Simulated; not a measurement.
# I_N in Li9S3N (Pm-3m), charge +1

How does the lattice of Li9S3N (Pm-3m) respond to I_N at charge +1, and which states lie at the filling edge? The model is a cell of 104 host atoms with 1 N taken out and 1 I put in.

Calculated with an electronic-structure code; plane-wave PAW DFT, PBEsol; relaxation and single points of a defect supercell at fixed charge in a uniform background.

### Step 1. Starting point

The cell holds 104 atoms: 72 Li, 24 S, 7 N and 1 I. Its edges and angles: a = 10.909 Å, b = 10.909 Å, c = 10.909 Å, α = 90.0°, β = 90.0°, γ = 90.0°. It derives from Li9S3N (space group Pm-3m). Nearest the centre at fractional (0.500, 0.500, 0.500): I104 at 0.00 Å, Li3 at 2.05 Å, Li27 at 2.05 Å, Li19 at 2.05 Å, Li60 at 2.05 Å, Li93 at 2.05 Å, Li69 at 2.05 Å, Li44 at 2.05 Å. The cell carries charge +1.

Known beforehand: the electronic dielectric constant, 4.54, and the static one, 11.18, from a response run on this crystal (DFPT, PBEsol) at that run's own cell.

The cell's shortest repeat is 10.9 Å.

Spin is on, and the cell's moment is fixed at 1 μB.

### Step 2. Relaxation, PBEsol

Random displacements of about 0.05 Å break the site symmetry at the start, so that the relaxation can reach a distorted minimum if there is one. Forces are taken at one point at (¼, ¼, ¼). The cell holds 1 electron fewer than the neutral one, with a uniform background that keeps it neutral on the whole. The electron count is odd, so at least one spin is unpaired; this run locks the moment at 1 μB.

Contents of qp1_M1.relax/input.yaml:

```yaml
crystal:
  lattice:
    - [10.90945604, 0.0, 0.0]
    - [0.0, 10.90945604, 0.0]
    - [0.0, 0.0, 10.90945604]
  atoms:
    - { symbol: Li, position: [0.39151863, 0.10848137, 0.39151863] }
    - { symbol: Li, position: [0.10848137, 0.10848137, 0.10848137] }
    - { symbol: Li, position: [0.39151863, 0.39151863, 0.39151863] }
    - { symbol: Li, position: [0.10848137, 0.39151863, 0.10848137] }
    - { symbol: Li, position: [0.39151863, 0.10848137, 0.10848137] }
    - { symbol: Li, position: [0.39151863, 0.39151863, 0.10848137] }
    - { symbol: Li, position: [0.25, 0.25, 0.25] }
    - { symbol: Li, position: [0.10848137, 0.39151863, 0.39151863] }
    - { symbol: Li, position: [0.10848137, 0.10848137, 0.39151863] }
    - { symbol: S, position: [0.25, 0.25, 0.0] }
    - { symbol: S, position: [0.0, 0.25, 0.25] }
    - { symbol: S, position: [0.25, 0.0, 0.25] }
    - { symbol: "N", position: [0.0, 0.0, 0.0] }
    - { symbol: Li, position: [0.39151863, 0.10848137, 0.89151863] }
    - { symbol: Li, position: [0.10848137, 0.10848137, 0.60848137] }
    - { symbol: Li, position: [0.39151863, 0.39151863, 0.89151863] }
    - { symbol: Li, position: [0.10848137, 0.39151863, 0.60848137] }
    - { symbol: Li, position: [0.39151863, 0.10848137, 0.60848137] }
    - { symbol: Li, position: [0.39151863, 0.39151863, 0.60848137] }
    - { symbol: Li, position: [0.25, 0.25, 0.75] }
    - { symbol: Li, position: [0.10848137, 0.39151863, 0.89151863] }
    - { symbol: Li, position: [0.10848137, 0.10848137, 0.89151863] }
    - { symbol: S, position: [0.25, 0.25, 0.5] }
    - { symbol: S, position: [0.0, 0.25, 0.75] }
    - { symbol: S, position: [0.25, 0.0, 0.75] }
    - { symbol: "N", position: [0.0, 0.0, 0.5] }
    - { symbol: Li, position: [0.39151863, 0.60848137, 0.39151863] }
    - { symbol: Li, position: [0.10848137, 0.60848137, 0.10848137] }
    - { symbol: Li, position: [0.39151863, 0.89151863, 0.39151863] }
    - { symbol: Li, position: [0.10848137, 0.89151863, 0.10848137] }
    - { symbol: Li, position: [0.39151863, 0.60848137, 0.10848137] }
    - { symbol: Li, position: [0.39151863, 0.89151863, 0.10848137] }
    - { symbol: Li, position: [0.25, 0.75, 0.25] }
    - { symbol: Li, position: [0.10848137, 0.89151863, 0.39151863] }
    - { symbol: Li, position: [0.10848137, 0.60848137, 0.39151863] }
    - { symbol: S, position: [0.25, 0.75, 0.0] }
    - { symbol: S, position: [0.0, 0.75, 0.25] }
    - { symbol: S, position: [0.25, 0.5, 0.25] }
    - { symbol: "N", position: [0.0, 0.5, 0.0] }
    - { symbol: Li, position: [0.39151863, 0.60848137, 0.89151863] }
    - { symbol: Li, position: [0.10848137, 0.60848137, 0.60848137] }
    - { symbol: Li, position: [0.39151863, 0.89151863, 0.89151863] }
    - { symbol: Li, position: [0.10848137, 0.89151863, 0.60848137] }
    - { symbol: Li, position: [0.39151863, 0.60848137, 0.60848137] }
    - { symbol: Li, position: [0.39151863, 0.89151863, 0.60848137] }
    - { symbol: Li, position: [0.25, 0.75, 0.75] }
    - { symbol: Li, position: [0.10848137, 0.89151863, 0.89151863] }
    - { symbol: Li, position: [0.10848137, 0.60848137, 0.89151863] }
    - { symbol: S, position: [0.25, 0.75, 0.5] }
    - { symbol: S, position: [0.0, 0.75, 0.75] }
    - { symbol: S, position: [0.25, 0.5, 0.75] }
    - { symbol: "N", position: [0.0, 0.5, 0.5] }
    - { symbol: Li, position: [0.89151863, 0.10848137, 0.39151863] }
    - { symbol: Li, position: [0.60848137, 0.10848137, 0.10848137] }
    - { symbol: Li, position: [0.89151863, 0.39151863, 0.39151863] }
    - { symbol: Li, position: [0.60848137, 0.39151863, 0.10848137] }
    - { symbol: Li, position: [0.89151863, 0.10848137, 0.10848137] }
    - { symbol: Li, position: [0.89151863, 0.39151863, 0.10848137] }
    - { symbol: Li, position: [0.75, 0.25, 0.25] }
    - { symbol: Li, position: [0.60848137, 0.39151863, 0.39151863] }
    - { symbol: Li, position: [0.60848137, 0.10848137, 0.39151863] }
    - { symbol: S, position: [0.75, 0.25, 0.0] }
    - { symbol: S, position: [0.5, 0.25, 0.25] }
    - { symbol: S, position: [0.75, 0.0, 0.25] }
    - { symbol: "N", position: [0.5, 0.0, 0.0] }
    - { symbol: Li, position: [0.89151863, 0.10848137, 0.89151863] }
    - { symbol: Li, position: [0.60848137, 0.10848137, 0.60848137] }
    - { symbol: Li, position: [0.89151863, 0.39151863, 0.89151863] }
    - { symbol: Li, position: [0.60848137, 0.39151863, 0.60848137] }
    - { symbol: Li, position: [0.89151863, 0.10848137, 0.60848137] }
    - { symbol: Li, position: [0.89151863, 0.39151863, 0.60848137] }
    - { symbol: Li, position: [0.75, 0.25, 0.75] }
    - { symbol: Li, position: [0.60848137, 0.39151863, 0.89151863] }
    - { symbol: Li, position: [0.60848137, 0.10848137, 0.89151863] }
    - { symbol: S, position: [0.75, 0.25, 0.5] }
    - { symbol: S, position: [0.5, 0.25, 0.75] }
    - { symbol: S, position: [0.75, 0.0, 0.75] }
    - { symbol: "N", position: [0.5, 0.0, 0.5] }
    - { symbol: Li, position: [0.89151863, 0.60848137, 0.39151863] }
    - { symbol: Li, position: [0.60848137, 0.60848137, 0.10848137] }
    - { symbol: Li, position: [0.89151863, 0.89151863, 0.39151863] }
    - { symbol: Li, position: [0.60848137, 0.89151863, 0.10848137] }
    - { symbol: Li, position: [0.89151863, 0.60848137, 0.10848137] }
    - { symbol: Li, position: [0.89151863, 0.89151863, 0.10848137] }
    - { symbol: Li, position: [0.75, 0.75, 0.25] }
    - { symbol: Li, position: [0.60848137, 0.89151863, 0.39151863] }
    - { symbol: Li, position: [0.60848137, 0.60848137, 0.39151863] }
    - { symbol: S, position: [0.75, 0.75, 0.0] }
    - { symbol: S, position: [0.5, 0.75, 0.25] }
    - { symbol: S, position: [0.75, 0.5, 0.25] }
    - { symbol: "N", position: [0.5, 0.5, 0.0] }
    - { symbol: Li, position: [0.89151863, 0.60848137, 0.89151863] }
    - { symbol: Li, position: [0.60848137, 0.60848137, 0.60848137] }
    - { symbol: Li, position: [0.89151863, 0.89151863, 0.89151863] }
    - { symbol: Li, position: [0.60848137, 0.89151863, 0.60848137] }
    - { symbol: Li, position: [0.89151863, 0.60848137, 0.60848137] }
    - { symbol: Li, position: [0.89151863, 0.89151863, 0.60848137] }
    - { symbol: Li, position: [0.75, 0.75, 0.75] }
    - { symbol: Li, position: [0.60848137, 0.89151863, 0.89151863] }
    - { symbol: Li, position: [0.60848137, 0.60848137, 0.89151863] }
    - { symbol: S, position: [0.75, 0.75, 0.5] }
    - { symbol: S, position: [0.5, 0.75, 0.75] }
    - { symbol: S, position: [0.75, 0.5, 0.75] }
    - { symbol: I, position: [0.5, 0.5, 0.5] }
  host:
    repeats: [2, 2, 2]
    atoms:
      - { symbol: Li, position: [0.78303726, 0.21696274, 0.78303726] }
      - { symbol: Li, position: [0.21696274, 0.21696274, 0.21696274] }
      # ... 11 more atoms of the perfect host
total_charge: 1
basis:
  ecutwfc: 420
  xc_grid: 2
hamiltonian:
  xc: pbesol
kpoints:
  mp_grid: { grid: [1, 1, 1], shift: [0.25, 0.25, 0.25] }
magnetization:
  spin_polarized: true
  initial_magnetization: 1
  spin_locking: { lock_magnetization: hard }
scf:
  occupations: { method: fixed }
  max_iter: 100
output:
  forces: true
  charged_corrections:
    epsilon: 4.54
    static_epsilon: 11.18
    defect_position: [0.5, 0.5, 0.5]
relax:
  f_tol: 0.02
  max_steps: 80
  random_displacement: { amplitude: 0.05, seed: 9116 }
checkpoint:
  write: "../qp1_M1.relax.run"
  compress: false
  write_wavefunctions: true
  write_every: 100000
```

Launch:

```sh
> dft run input.yaml --threads 4 --pin off --max-ram 7536MiB --backend cpu --events-out ev --progress --plain --runs-dir out
```

Numbers of over 12 decimals in the logs are rounded to 6 here.

The program printed:

```text
[... repeated set-up lines and file paths are left out, and long positions are rounded to six places ...]
Engine: dft, x86_64-unknown-linux-gnu
Pseudopotentials: kind: paw
Pseudopotential: Li, paw, valence charge 3, recommended cutoff 420 eV (normal), Li.paw
Pseudopotential: S, paw, valence charge 6, recommended cutoff 420 eV (normal), S.paw
Pseudopotential: N, paw, valence charge 5, recommended cutoff 420 eV (normal), N.paw
Pseudopotential: I, paw, valence charge 17, recommended cutoff 420 eV (normal), I.paw
Functional definition: PBEsol
  exchange = pbesol_x
  correlation = pbesol_c
Crystal: 104 atoms, lattice volume = 1298.402 Å³
Basis set: ecut = 420 eV, 25413 PW (Γ), exchange–correlation on 150×150×150 points (8 copies of the dense FFT grid, shifted against one another)
Bands: 310, of which v1, the nominal top of the filled ones, is band 206 counted from 1 (205 counted from 0)
Symmetry: 1 space group operations
k-points: 1
Non-local potential: Li, projectors of the file, l = 0: 3, l = 1: 2, l = 2: 1
Non-local potential: S, projectors of the file, l = 0: 2, l = 1: 2, l = 2: 2
Non-local potential: N, projectors of the file, l = 0: 2, l = 1: 2, l = 2: 1
Non-local potential: I, projectors of the file, l = 0: 2, l = 1: 2, l = 2: 2, l = 3: 2
PAW form: soft (Blöchl's): semilocal exchange-correlation on the pseudo side does not see the compensation charge
PAW frozen core: S, regenerated for the run's functional, and the local potential with it (the file was generated under x = pbe(κ = 0.804, μ = 0.219515), c = pbe(β = 0.066725))
PAW frozen core: N, regenerated for the run's functional, and the local potential with it (the file was generated under x = pbe(κ = 0.804, μ = 0.219515), c = pbe(β = 0.066725))
PAW frozen core: I, regenerated for the run's functional, and the local potential with it (the file was generated under x = pbe(κ = 0.804, μ = 0.219515), c = pbe(β = 0.066725))
PAW one-centre angular grid: Li, 110 points (default); XC on 64 Gauss nodes
PAW one-centre angular grid: S, 110 points (default); XC on 64 Gauss nodes
PAW one-centre angular grid: N, 110 points (default); XC on 64 Gauss nodes
PAW one-centre angular grid: I, 590 points (default); XC on 64 Gauss nodes
Initial density: superposition of atomic densities (chi_scale 0.1, normalization cell, long waves kept (reshape's long-wave potential 0.05 eV rms))
Starting moments: Σ|m| = 1 μB on 104 of 104 sites
Initial wavefunctions: pseudopotential atomic-orbital guess
Functional: x = pbesol(κ = 0.804, μ = 0.123457), c = pbesol(β = 0.046)
SCF iter   1: F=—  HF=-46054.961099 eV  |F-HF|=—  |Δ(HF+E_count)|=         —  Δρ=2.15e-2 (↑2.02e-2 ↓2.15e-2)  dr2=5.18e1  dr2_m=1.76e-2  M=1.000 μB ∫|m|=1.002 μB  β_m=0.30  ethr=3.10e-3  ⟨swp⟩=6.0  Hψ=1808  notcnv=0  defer=204
preconditioner: auto → Resta (q_TF=auto, 2.252 Å⁻¹)  ε∞=3.2  [insulator: Δε(μ)=0.048 eV  Ē_g=10.862 eV  n_scr=250 (ndim 8)  ℏωp=16.3 eV  f_vac=0.000  ε∞_Penn≈3.2]
spin=Collinear: Resta preconditioning applied to the charge; magnetization (m = ρ↑ − ρ↓) channel mixes plain (no charge-response kernel on spin).
SCF iter   2: F=—  HF=-46044.529354 eV  |F-HF|=—  |Δ(HF+E_count)|=    1.04e1  Δρ=1.28e-2 (↑1.18e-2 ↓1.28e-2)  dr2=1.49e1  dr2_m=1.38e-2  M=1.000 μB ∫|m|=1.008 μB  β_m=0.43  ethr=3.10e-3  ⟨swp⟩=3.5  Hψ=908  notcnv=0  defer=203
SCF iter   3: F=—  HF=-46040.797779 eV  |F-HF|=—  |Δ(HF+E_count)|=    3.73e0  Δρ=6.54e-3 (↑6.25e-3 ↓6.54e-3)  dr2=2.91e0  dr2_m=5.28e-3  M=1.000 μB ∫|m|=1.046 μB  β_m=0.62  ethr=3.10e-3  ⟨swp⟩=3.0  Hψ=651  notcnv=0  defer=203
SCF iter   4: F=—  HF=-46040.042400 eV  |F-HF|=—  |Δ(HF+E_count)|=   7.55e-1  Δρ=1.19e-3 (↑1.19e-3 ↓1.18e-3)  dr2=1.02e-1  dr2_m=2.17e-4  M=1.000 μB ∫|m|=1.099 μB  β_m=0.70  ethr=7.07e-4  ⟨swp⟩=3.5  Hψ=747  notcnv=0  defer=205
SCF iter   5: F=—  HF=-46040.054989 eV  |F-HF|=—  |Δ(HF+E_count)|=   1.26e-2  Δρ=9.24e-4 (↑9.22e-4 ↓9.24e-4)  dr2=5.35e-2  dr2_m=3.08e-5  M=1.000 μB ∫|m|=1.107 μB  β_m=0.61  ethr=2.47e-5  ⟨swp⟩=3.0  Hψ=793  notcnv=0  defer=205
SCF iter   6: F=—  HF=-46040.048478 eV  |F-HF|=—  |Δ(HF+E_count)|=   6.51e-3  Δρ=2.70e-4 (↑2.67e-4 ↓2.70e-4)  dr2=3.79e-3  dr2_m=1.49e-5  M=1.000 μB ∫|m|=1.108 μB  β_m=0.69  ethr=1.30e-5  ⟨swp⟩=2.0  Hψ=632  notcnv=0  defer=205
SCF iter   7: F=—  HF=-46040.048625 eV  |F-HF|=—  |Δ(HF+E_count)|=   1.46e-4  Δρ=7.26e-5 (↑7.26e-5 ↓6.67e-5)  dr2=3.22e-4  dr2_m=2.37e-6  M=1.000 μB ∫|m|=1.108 μB  β_m=0.76  ethr=9.23e-7  ⟨swp⟩=2.0  Hψ=881  notcnv=0  defer=205
SCF iter   8: F=—  HF=-46040.048729 eV  |F-HF|=—  |Δ(HF+E_count)|=   1.04e-4  Δρ=3.17e-5 (↑3.17e-5 ↓2.85e-5)  dr2=6.79e-5  dr2_m=6.03e-7  M=1.000 μB ∫|m|=1.109 μB  β_m=0.77  ethr=7.82e-8  ⟨swp⟩=2.0  Hψ=761  notcnv=0  defer=205
SCF iter   9: F=—  HF=-46040.048734 eV  |F-HF|=—  |Δ(HF+E_count)|=   5.19e-6  Δρ=2.12e-5 (↑2.12e-5 ↓2.07e-5)  dr2=2.92e-5  dr2_m=4.99e-8  M=1.000 μB ∫|m|=1.109 μB  β_m=0.64  ethr=1.65e-8  ⟨swp⟩=2.0  Hψ=678  notcnv=0  defer=205
SCF iter  10: F=-46040.048729 eV  HF=-46040.048729 eV  |F-HF|=2.11e-8  |Δ(HF+E_count)|=   4.91e-6  Δρ=4.25e-6 (↑4.25e-6 ↓3.74e-6)  dr2=9.37e-7  dr2_m=1.24e-8  M=1.000 μB ∫|m|=1.109 μB  ethr=2.43e-9  ⟨swp⟩=2.0  Hψ=1554  notcnv=0
SCF 1 converged in 10 iterations: F = -46040.048729 eV  dr2 = 9.37e-7
[...]
relax step   3: F+E_penalty+E_count = -46048.10521906 eV  Δ(F+E_penalty+E_count) = -2.280e0 eV  max|allowed force component| = 4.881e-1 eV/Å  Δτ_max = 0.1949 Å  (6 SCF iters, dr2 threshold 1.00e-4 eV, accepted)
relax step   4: F+E_penalty+E_count = -46048.74349593 eV  Δ(F+E_penalty+E_count) = -6.383e-1 eV  max|allowed force component| = 1.272e-1 eV/Å  Δτ_max = 0.2000 Å  (8 SCF iters, dr2 threshold 1.85e-5 eV, accepted)
relax step   5: F+E_penalty+E_count = -46048.78822991 eV  Δ(F+E_penalty+E_count) = -4.473e-2 eV  max|allowed force component| = 6.922e-2 eV/Å  Δτ_max = 0.0468 Å  (9 SCF iters, dr2 threshold 1.10e-6 eV, accepted)
relax step   6: F+E_penalty+E_count = -46047.76222994 eV  Δ(F+E_penalty+E_count) = +1.026e0 eV  max|allowed force component| = 6.072e-1 eV/Å  Δτ_max = 0.2000 Å  (11 SCF iters, rejected (line search))
relax step   7: F+E_penalty+E_count = -46048.81043987 eV  Δ(F+E_penalty+E_count) = -2.221e-2 eV  max|allowed force component| = 2.972e-2 eV/Å  Δτ_max = 0.0193 Å  (12 SCF iters, accepted)
[...]
relax step   8: F+E_penalty+E_count = -46048.81292302 eV  Δ(F+E_penalty+E_count) = -2.483e-3 eV  max|allowed force component| = 1.875e-2 eV/Å  Δτ_max = 0.0144 Å  (8 SCF iters, accepted)
NSCF: frozen V_eff on 1 k-points
the band table was solved once a step of the walk had ended and its energy, with any forces and stress, was formed, with the checks that follow a solve (2942 applications of the Hamiltonian). They found nothing against the state; [...]
SCF converged after 8 iterations
Stability checked in part: among states of this total moment the steps that led to this state did not find it unstable. No probe was made; neither looks for a lower state of another moment (fixed_total_moment; see scf.lower_state_search)
Magnetization: 1.0000 μB (206.0000 up, 205.0000 down)
Absolute magnetization: 1.1496 μB (∫|ρ↑−ρ↓|, with the PAW one-centre terms)
Spin contamination: 0.0022 ħ² per cell (⟨S²⟩ above its minimum at these occupations)
Per-site moments (μB) at R_I (Å): [(0.00167503, 0.844029), (0.00116494, 0.826392), (0.00479829, 0.964282), [... 101 left out ...]
Free energy (F): -46048.812923 eV
Harris-Foulkes:  -46048.812923 eV  (|F-HF|=2.78e-9)
Internal energy: -46048.812923 eV  (E = F + TS)
E sigma→0 (E₀):  -46048.812923 eV
Fermi energy:    6.716331 (↑ 6.716331, ↓ 3.932820) eV
--- Per-component energies (eV) ---
  E_band       = -6277.790110
  E_kinetic    = 5326.195828
  E_local      = -14635.322906  (includes V_loc(G=0)·N_el)
  E_nonlocal   = -1466.425678
  E_hartree    = 4916.063893
  E_xc         = -3668.194744
  E_vxc        = -3820.465530  (∫ρ·V_xc dr)
  E_paw        = -21027.492990  (= ΣΔE_a)
  E_vpaw       = -1513.899221  (= ΣTr[D̂ρ^β])
  E_aug_tail   = 0.001922  (compensation charges beyond the density's cutoff)
  E_ewald      = -15495.733864
  E_core_change = 2.095617  (= ΣΔE_core)
  E_smearing   = -0.000000  (= −TS)
  E_closure    = -0.000000  (closes the sum)
  E_deformation_potential = 14.310815  (in the stress; not in F)
  Σ components = -46048.812923   (vs F -46048.812923, Δ=0.00e0)
--- Forces (eV/Å), atoms counted from 1 ---
  atom   1  Li     0.00624737     0.01858520     0.01313938
  atom   2  Li     0.00527275     0.00280090     0.00056595
  atom   3  Li    -0.00172818    -0.01354898     0.00982966
  [... 15 atoms left out ...]
  atom  19  Li    -0.00452491    -0.01235868    -0.00714494
  [... 7 atoms left out ...]
  atom  27  Li    -0.00087539     0.01387615     0.00735789
  [... 16 atoms left out ...]
  atom  44  Li    -0.00090210     0.01076349    -0.00516077
  [... 6 atoms left out ...]
  atom  51  S     -0.00033443     0.00353145     0.00838680
  [... 8 atoms left out ...]
  atom  60  Li     0.00121148    -0.01134607     0.00441137
  [... 8 atoms left out ...]
  atom  69  Li     0.00188548    -0.01505055    -0.00767689
  [... 17 atoms left out ...]
  atom  87  Li     0.00485323     0.01176239     0.00790535
  [... 5 atoms left out ...]
  atom  93  Li     0.00028977     0.01253226    -0.01036483
  [... 10 atoms left out ...]
  atom 104  I     -0.00128871    -0.00032615     0.00041599
  max |Σ_I F_I| component: 8.44e-6 eV/Å
--- Charged-cell corrections in eV (Makov–Payne, q = +1.000 e, ε = 11.180) ---
  F (periodic)     = -46048.812923  (uncorrected; the corrections below are reported, never added to it)
  E_corr1          = +0.167487  (monopole, q²α_M/2εL)
  F Makov-Payne    = -46048.645436  (F + E_corr1; no measured alignment; for a localised charge, not one spread in a band: unchecked)
  no potential alignment in this run, which stands beside a crystal: run the host's input off dft write-host-input, and read the two finished runs by dft place-levels (neither reads a slab, a wire or a sheet, whose cell leaves a vacuum)
--- Band table (eV) ---
  k-point 0 ↑: bands = ["-41.9071", "-41.9062", "-41.9032", "-41.8905", [... 302 left out ...] "12.0029", "12.0446", "12.1047", "12.1269"]
  k-point 0 ↓: bands = ["-41.9072", "-41.9064", "-41.9009", "-41.8884", [... 302 left out ...] "12.0491", "12.0804", "12.1260", "12.1617"]
--- Relaxed structure (8 steps of the walk, 7 accepted, 0 SCFs on fresh bases) ---
  F+E_penalty+E_count = -46048.81292302 eV   max|allowed force component| = 1.875e-2 eV/Å
  atoms:
    - { symbol: Li, position: [0.391742, 0.106753, 0.390950] }
    - { symbol: Li, position: [0.105470, 0.105618, 0.107587] }
    - { symbol: Li, position: [0.366384, 0.366695, 0.361989] }
    [... 15 atoms left out ...]
    - { symbol: Li, position: [0.366431, 0.366463, 0.639064] }
    [... 7 atoms left out ...]
    - { symbol: Li, position: [0.366896, 0.633479, 0.362665] }
    [... 16 atoms left out ...]
    - { symbol: Li, position: [0.366088, 0.632811, 0.638598] }
    [... 6 atoms left out ...]
    - { symbol: S, position: [0.245020, 0.499989, 0.754929] }
    [... 8 atoms left out ...]
    - { symbol: Li, position: [0.633854, 0.366958, 0.362730] }
    [... 8 atoms left out ...]
    - { symbol: Li, position: [0.633209, 0.366453, 0.638655] }
    [... 17 atoms left out ...]
    - { symbol: Li, position: [0.633676, 0.633303, 0.362179] }
    [... 5 atoms left out ...]
    - { symbol: Li, position: [0.633678, 0.633287, 0.639333] }
    [... 10 atoms left out ...]
    - { symbol: I, position: [0.500058, 0.499961, 0.500667] }
```

The job ended after 3.8 min (4 threads of Intel Xeon Platinum 8223CL at 3.00GHz (Skylake/Cascade Lake), shared host; peak memory 4.2 GiB; 15 min of CPU time).

Relaxation path:

```
step  energy less that of the first step (eV)  largest force component (eV/Å)
   1                                   0.0000                          3.9687
   2                                  -5.7769                          1.7523
   3                                  -8.0565                          0.4881
   4                                  -8.6948                          0.1272
   5                                  -8.7395                          0.0692
   6                                  -7.7135                          0.6072
   7                                  -8.7617                          0.0297
   8                                  -8.7642                          0.0187
```

Relaxation step 6 was tried and not accepted.

The atoms that moved most (Å, from the sites as typed, ahead of the random displacement, the mean shift of all atoms taken out):

```
atom      dx      dy      dz  length
Li93   0.275   0.271   0.329   0.508
 Li3  -0.274  -0.270  -0.329   0.507
Li87   0.275   0.272  -0.327   0.506
Li19  -0.274  -0.273   0.327   0.506
Li44  -0.278   0.266   0.321   0.501
Li60   0.277  -0.267  -0.321   0.501
Li27  -0.269   0.274  -0.322   0.501
Li69   0.270  -0.273   0.322   0.501
```

The largest force component ends at 0.0187 eV/Å, within the tolerance of 0.02 eV/Å. The energy fell by 8.76 eV, counted from the randomly displaced start.

Neighbours of I104 at the end:

```
atom  distance (Å)
Li69         2.549
Li27         2.549
Li60         2.550
Li44         2.550
Li87         2.554
Li19         2.555
Li93         2.555
 Li3         2.555
```

(Continued in part 2 of 2.)

[Logs are printed without paths, hosts, clocks, repeated set-up lines and the standing remarks that a program may print on its own settings, such as how far it seeks lower states.]

[Hosts, paths, dates, database ids (printed as entryN), source tags and the programs' standing remarks are cut or masked in the printed files.]

[A defect's name tells the site on which it was built; relaxed atoms can leave that site.]

[For some hosts the program warned that the k-mesh of the response run may be too coarse for force constants and the static dielectric constant; such warnings are not shown here.]
